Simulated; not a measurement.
# Cost against accuracy in the optics of Bi2Se2S (model structure)

Aim: to see which settings the spectrum of Bi2Se2S (model structure) depends on, and what each costs. The cell was made here by substitution or stacking, whether or not such a phase is known.

Method: DFT, PBE, plane-wave PAW, default files, scalar-relativistic, independent-particle optical response without local fields.

**1. Starting point**

The cell holds 5 atoms: 2 Bi, 2 Se and 1 S. Its edges and angles: a = 4.110 Å, b = 4.110 Å, c = 37.740 Å, α = 90.0°, β = 90.0°, γ = 60.0°. All Te replaced by Se in a single layer of Bi2Te2S. Vacuum lies along c. The height across the vacuum is the one that the program set for its solve, not the one typed.

**2. Relaxation**

The structure was built or cut out here, so it is relaxed before any spectrum is computed.

This step: DFT, PBE, plane-wave PAW, default files, scalar-relativistic, relaxation.

File input.yaml:

```yaml
crystal:
  lattice:
    - [4.11021548, 0.0, 0.0]
    - [2.05510774, 3.55955102, 0.0]
    - [0.0, 0.0, 23.32046543]
  atoms:
    - { symbol: Bi, position: [0.66666667, 0.66666667, 0.57708909] }
    - { symbol: Bi, position: [0.33333333, 0.33333333, 0.40385224] }
    - { symbol: Se, position: [0.0, 0.0, 0.48810019] }
    - { symbol: Se, position: [0.33333333, 0.33333333, 0.64944215] }
    - { symbol: S, position: [0.66666667, 0.66666667, 0.35055785] }
  periodic: [true, true, false]
kpoints:
  mp_grid: { grid: [8, 8, 1] }
scf:
  occupations: { method: fermi_dirac, width: 0.05 }
hamiltonian:
  xc: pbe
  pseudopotentials: { kind: paw }
output:
  forces: true
  stress: true
relax:
  f_tol: 0.02
  max_steps: 50
  cell: {}
```

Launch:

```console
$ dft run input.yaml --threads 4 --pin off --max-ram 8192MiB --backend cpu --events-out ev --progress --plain --runs-dir out
```

Numbers of over 12 decimals in the logs are rounded to 6 here.

Log:

```text
[...]
cell:  # Å, volume = 561.3629 Å³
    - [4.144329, 1.2624455418038015e-18, 0]
    - [2.072164, 3.589094, 0]
    - [0, 0, 37.740242]
  atoms:
    - { symbol: Bi, position: [0.666667, 0.666667, 0.356307] }
    - { symbol: Bi, position: [0.333333, 0.333333, 0.251754] }
    - { symbol: Se, position: [2.5263720345910396e-18, 0, 0.304085] }
    - { symbol: Se, position: [0.333333, 0.333333, 0.398299] }
    - { symbol: S, position: [0.666667, 0.666667, 0.215226] }
[key lines of the parts left out:]
SCF converged after 9 iterations
Free energy (F): -36635.154336 eV
Fermi energy:    -5.653429 eV
P = ½ c Tr σ = 0.0373 N/m
```

Elapsed: 28 s, on 4 threads of Intel Xeon Platinum 8375C at 2.90GHz (Ice Lake), shared host; peak memory 1 GiB.

With the open boundary the program solves in a cell lengthened to 37.7 Å along the normal; volumes below are of that cell.

Step by step:

```csv
step,energy less that of the first step (eV),largest force component (eV/Å),volume (Å³)
1,0.0000,0.9064,552.16
2,0.0520,1.2006,560.94
3,-0.1169,0.0750,559.76
4,-0.1178,0.0140,561.36
5*,-0.1181,0.0140,561.36
```

Relaxation steps marked * repeat the geometry before them on a plane-wave basis chosen anew for their cell, so energy and pressure can jump there. Relaxation step 2 was tried and not accepted.

The run keeps the 6 symmetry operations that it works with, so distortions that break them were not tested.

```csv
cell as run,before,after,change
a (Å),4.110,4.144,+0.8 %
b (Å),4.110,4.144,+0.8 %
```

The atoms that moved most (Å, along periodic axes as changes of fractional coordinates times the final cell, across vacuum about the mean position):

```csv
atom,dx,dy,dz,length
Se4,0.000,0.000,-0.113,0.113
Se3,0.000,0.000,0.094,0.094
Bi2,0.000,0.000,0.083,0.083
S5,0.000,0.000,-0.053,0.053
Bi1,0.000,0.000,-0.011,0.011
```

The relaxation ends with a largest force component of 0.014 eV/Å.

**3. Spectrum**

With the density converged, the vertical transitions are summed over the zone.

This step: DFT, PBE, plane-wave PAW, default files, scalar-relativistic, independent-particle optical response without local fields.

File input.yaml:

```yaml
crystal:
  lattice:
    - [4.1443287752, 0.0, 0.0]
    - [2.0721643876, 3.589094001, 0.0]
    - [0.0, 0.0, 37.7402419714]
  atoms:
    - { symbol: Bi, position: [0.6666666667, 0.6666666667, 0.3563072874] }
    - { symbol: Bi, position: [0.3333333333, 0.3333333333, 0.2517539912] }
    - { symbol: Se, position: [0.0, 0.0, 0.3040853255] }
    - { symbol: Se, position: [0.3333333333, 0.3333333333, 0.3982990085] }
    - { symbol: S, position: [0.6666666667, 0.6666666667, 0.2152255121] }
  periodic: [true, true, false]
kpoints:
  mp_grid: { grid: [8, 8, 1] }
scf:
  occupations: { method: fixed }
hamiltonian:
  xc: pbe
  pseudopotentials: { kind: paw }
output:
  optics:
    e_range: [0, 20]
    de: 0.05
    sigma: 0.1
    nscf_kmesh: { grid: [12, 12, 1] }
    bands: { spectra_wanted_up_to: 20 }
```

Log:

```text
[...]
Crystal: 5 atoms, lattice volume = 561.363 Å³
Basis set: ecut = 420 eV, 10795 PW (Γ)
Bands: 41, of which v1, the nominal top of the filled ones, is band 34 counted from 1 (33 counted from 0)
[...]
k-points: 10 of 64 (time reversal used)
[...]
SCF 1 converged in 14 iterations: F = -36635.154373 eV  dr2 = 5.71e-12
[...]
SCF converged after 14 iterations
Free energy (F): -36635.154373 eV
[...]
Fermi energy:    -6.211824 eV
[...]
(head of the table of spectra)
# eps_inf(xx yy zz) = 5.362469 5.362469 4.383638
# eps_inf_bands = all
# eps_inf_summed_bands(xx yy zz) = 5.350054 5.350054 4.371250
# eps_inf_completed(xx yy zz) = 5.362469 5.362469 4.383638
# k_sum = mesh_cells
# eps2_relative_error = 0.0004
# eps_inf_relative_error = 0.0038
# f_sum_n_eff(xx yy zz) = 44.821788 44.821788 44.857686 of n_electrons = 68.000000
# f_sum_n_eff_momentum_only(xx yy zz) = 32.804380 32.804380 32.826920
# n_bands = 192
# n_bands_set_by = photon_energy
# valid_up_to_ev = 29.320066
# evaluated_top_ev = 77.750000
# all_electron_strengths = true
# band_completion = completed
# lanczos_steps = 5
# wanted_up_to_ev = 20.000000
# change_inside_cells = 0.0001 (estimated)
```

Elapsed: 2.9 min, on 4 threads; peak memory 2.9 GiB; 11 min of CPU time.

Read-outs, printed or worked out from the files:

- static polarisability along x: 13.10 Å
- onset (0.5 % absorbance, or the direct gap if higher): 1.431 eV
- strongest absorbance peak: 2.496 eV
- peak absorbance: 37.09 %
- least direct gap on the mesh: 1.412 eV
- bands summed: 192
- spectra valid up to: 29.32 eV
- program's estimate of the k-sum error in Im epsilon: 0.04 %
- electrons in the f-sum: 44.82

Table of absorbance of the free sheet, E ∥ x or y by photon energy; read off at these points:

```csv
photon energy (eV),"absorbance of the free sheet, E ∥ x or y (%)"
1.00,0
1.50,1.76
2.00,13.9
2.50,37.1
3.00,27.9
3.50,21.8
4.00,21.3
4.50,9.26
5.00,6.44
5.50,6.24
6.00,10.2
6.10,11.1
6.50,9.23
7.00,9.81
7.50,16.4
7.60,18.1
8.00,13.3
8.50,11.2
9.00,10.2
9.50,9.08
10.00,7.85
10.50,8.08
11.00,8.36
11.50,8.76
12.00,7.07
12.50,6.79
13.00,5.40
13.50,4.38
14.00,4.95
14.50,5.30
15.00,4.43
15.50,3.56
16.00,4.25
16.50,4.65
17.00,2.86
17.50,2.51
18.00,2.40
18.50,2.45
19.00,1.91
19.50,1.67
20.00,1.58
```

**4. Coarser mesh, 6×6×1**

A change of the response mesh tests the sum over the zone.

input.yaml: that of step 3 with these lines changed.

```diff
@@ -24,3 +24,3 @@
     sigma: 0.1
-    nscf_kmesh: { grid: [12, 12, 1] }
+    nscf_kmesh: { grid: [6, 6, 1] }
     bands: { spectra_wanted_up_to: 20 }
```

Log:

```text
[...]
Crystal: 5 atoms, lattice volume = 561.363 Å³
Basis set: ecut = 420 eV, 10795 PW (Γ)
Bands: 41, of which v1, the nominal top of the filled ones, is band 34 counted from 1 (33 counted from 0)
[...]
k-points: 10 of 64 (time reversal used)
[...]
SCF 1 converged in 14 iterations: F = -36635.154373 eV  dr2 = 5.71e-12
[...]
SCF converged after 14 iterations
Free energy (F): -36635.154373 eV
[...]
Fermi energy:    -6.211824 eV
[...]
(head of the table of spectra)
# eps_inf(xx yy zz) = 5.361988 5.361988 4.384005
# eps_inf_bands = all
# eps_inf_summed_bands(xx yy zz) = 5.349556 5.349556 4.371545
# eps_inf_completed(xx yy zz) = 5.361988 5.361988 4.384005
# k_sum = mesh_cells
# eps2_relative_error = 0.0012
# eps_inf_relative_error = 0.0038
# f_sum_n_eff(xx yy zz) = 44.900342 44.900342 44.916109 of n_electrons = 68.000000
# f_sum_n_eff_momentum_only(xx yy zz) = 32.804197 32.804197 32.834129
# n_bands = 192
# n_bands_set_by = photon_energy
# valid_up_to_ev = 29.380283
# evaluated_top_ev = 77.950000
# all_electron_strengths = true
# band_completion = completed
# lanczos_steps = 5
# wanted_up_to_ev = 20.000000
# change_inside_cells = 0.0003 (estimated)
```

The job ended after 68 s (4 threads; peak memory 2.6 GiB).

Numbers from this step:

```
onset (0.5 % absorbance, or the direct gap if higher) : 1.430 eV
peak absorbance                                       : 37.07 %
spectra valid up to                                   : 29.38 eV
program's estimate of the k-sum error in Im epsilon   : 0.12 %
electrons in the f-sum                                : 44.90
```

The runs together. Absorbance of the free sheet against photon energy; read off at these points:

```csv
photon energy (eV),base run (%),"coarser mesh, 6×6×1 (%)"
1.00,0,0
1.50,1.76,1.78
2.00,13.9,13.8
2.50,37.1,37.1
3.00,27.9,27.9
3.50,21.8,21.8
4.00,21.3,21.3
4.50,9.26,9.27
5.00,6.44,6.45
5.50,6.24,6.24
6.00,10.2,10.2
6.10,11.1,11.1
6.50,9.23,9.21
7.00,9.81,9.80
7.50,16.4,16.4
7.60,18.1,18.0
8.00,13.3,13.3
8.50,11.2,11.2
9.00,10.2,10.2
9.50,9.08,9.08
10.00,7.85,7.86
10.50,8.08,8.07
11.00,8.36,8.37
11.50,8.76,8.74
12.00,7.07,7.07
12.50,6.79,6.79
13.00,5.40,5.40
13.50,4.38,4.39
14.00,4.95,4.95
14.50,5.30,5.31
15.00,4.43,4.43
15.50,3.56,3.56
16.00,4.25,4.25
16.50,4.65,4.64
17.00,2.86,2.86
17.50,2.51,2.51
18.00,2.40,2.40
18.50,2.45,2.44
19.00,1.91,1.91
19.50,1.67,1.68
20.00,1.58,1.57
```

The static polarisability stays at 13.1 Å, the least direct gap stays at 1.41 eV, the onset stays at 1.43 eV and the strongest peak stays at 2.50 eV, in 39 % of the base run's time.

**5. Uniaxial strain, x -4.0 %**

How does the response follow a deformation of the cell?

input.yaml: that of step 4 with these lines changed.

```diff
@@ -2,4 +2,4 @@
   lattice:
-    - [4.1443287752, 0.0, 0.0]
-    - [2.0721643876, 3.589094001, 0.0]
+    - [3.9785556242, 0.0, 0.0]
+    - [1.9892778121, 3.589094001, 0.0]
     - [0.0, 0.0, 37.7402419714]
@@ -24,3 +24,3 @@
     sigma: 0.1
-    nscf_kmesh: { grid: [6, 6, 1] }
+    nscf_kmesh: { grid: [12, 12, 1] }
     bands: { spectra_wanted_up_to: 20 }
```

Log:

```text
[...]
Crystal: 5 atoms, lattice volume = 538.908 Å³
Basis set: ecut = 420 eV, 10543 PW (Γ)
Bands: 41, of which v1, the nominal top of the filled ones, is band 34 counted from 1 (33 counted from 0)
[...]
k-points: 21 of 64 (time reversal used)
[...]
SCF 1 converged in 15 iterations: F = -36635.071603 eV  dr2 = 2.28e-12
[...]
SCF converged after 15 iterations
Free energy (F): -36635.071603 eV
[...]
Fermi energy:    -6.083476 eV
[...]
(head of the table of spectra)
# eps_inf(xx yy zz) = 5.205730 5.476709 4.438601
# eps_inf_bands = all
# eps_inf_summed_bands(xx yy zz) = 5.192913 5.463886 4.425870
# eps_inf_completed(xx yy zz) = 5.205730 5.476709 4.438601
# k_sum = mesh_cells
# eps2_relative_error = 0.0012
# eps_inf_relative_error = 0.0038
# f_sum_n_eff(xx yy zz) = 44.903212 44.906554 45.008388 of n_electrons = 68.000000
# f_sum_n_eff_momentum_only(xx yy zz) = 32.805095 32.823059 32.853436
# n_bands = 188
# n_bands_set_by = photon_energy
# valid_up_to_ev = 29.297280
# evaluated_top_ev = 77.850000
# all_electron_strengths = true
# band_completion = completed
# lanczos_steps = 5
# wanted_up_to_ev = 20.000000
# change_inside_cells = 0.0001 (estimated)
```

It took 5.5 min on 4 threads; peak memory 3.6 GiB; 18 min of CPU time.

Read-outs, printed or worked out from the files:

| Quantity | Value |
| --- | --- |
| static polarisability along x | 12.63 Å |
| onset (0.5 % absorbance, or the direct gap if higher) | 1.413 eV |
| strongest absorbance peak | 2.579 eV |
| peak absorbance | 37.33 % |
| least direct gap on the mesh | 1.413 eV |
| bands summed | 188 |
| spectra valid up to | 29.30 eV |

The atoms keep their fractional positions in the strained cell; they aren't relaxed.

The static polarisability goes from 13.1 to 12.6 Å, the least direct gap stays at 1.41 eV, the onset goes from 1.43 to 1.41 eV and the strongest peak goes from 2.50 to 2.58 eV, at 1.9 times the base run's time.

**6. Runs side by side**

Times are for 4 threads of Intel Xeon Platinum 8375C at 2.90GHz (Ice Lake), shared host. Results by setting:

```csv
no.,run,static polarisability along x (Å),strongest absorbance peak (eV),"onset (0.5 % absorbance, or the direct gap if higher) (eV)",least direct gap on the mesh (eV),time,memory (GiB)
1,spectrum,13.10,2.496,1.431,1.412,2.9 min,2.9
2,"coarser mesh, 6×6×1",13.10,2.496,1.430,1.412,68 s,2.6
3,"uniaxial strain, x -4.0 %",12.63,2.579,1.413,1.413,5.5 min,3.6
```

**7. What came out**

| Property | Result |
| --- | --- |
| static polarisability along x | 13.1 Å |
| onset (0.5 % absorbance, or the direct gap if higher) | 1.43 eV |
| strongest absorbance peak | 2.50 eV |
| peak absorbance | 37.1 % |

The static polarisability moves most in “uniaxial strain, x -4.0 %” (-4 %). It changes by under 1 % in “coarser mesh, 6×6×1”. In the base run the highest peak of the absorbance is 37.1 % of normally incident light, at 2.50 eV (E ∥ x, up to 20 eV). Across the runs of step 6 the static polarisability along x runs from 12.6 Å (uniaxial strain, x -4.0 %) to 13.1 Å (spectrum), while the wall time spans a factor of 4.9. Excitons and phonon-assisted transitions are missing, and so are local fields; PBE gaps are as a rule too small, which pulls the onset down and the polarisability up, while the missing spin-orbit coupling works the other way with such heavy atoms. In the base run ε includes the program's bounded estimate of what the bands above those summed add. Spin-orbit coupling is left out although heavy atoms are present. In the base run the cell is 37.7 Å high, and the in-plane polarisability is (ε − 1) times that height over 4π; a run in another cell uses its own height.

[Logs are printed without paths, hosts, clocks, repeated set-up lines and the standing remarks that a program may print on its own settings, such as how far it seeks lower states.]

[Hosts, paths, dates, database ids (printed as entryN), source tags and the programs' standing remarks are cut or masked in the printed files.]
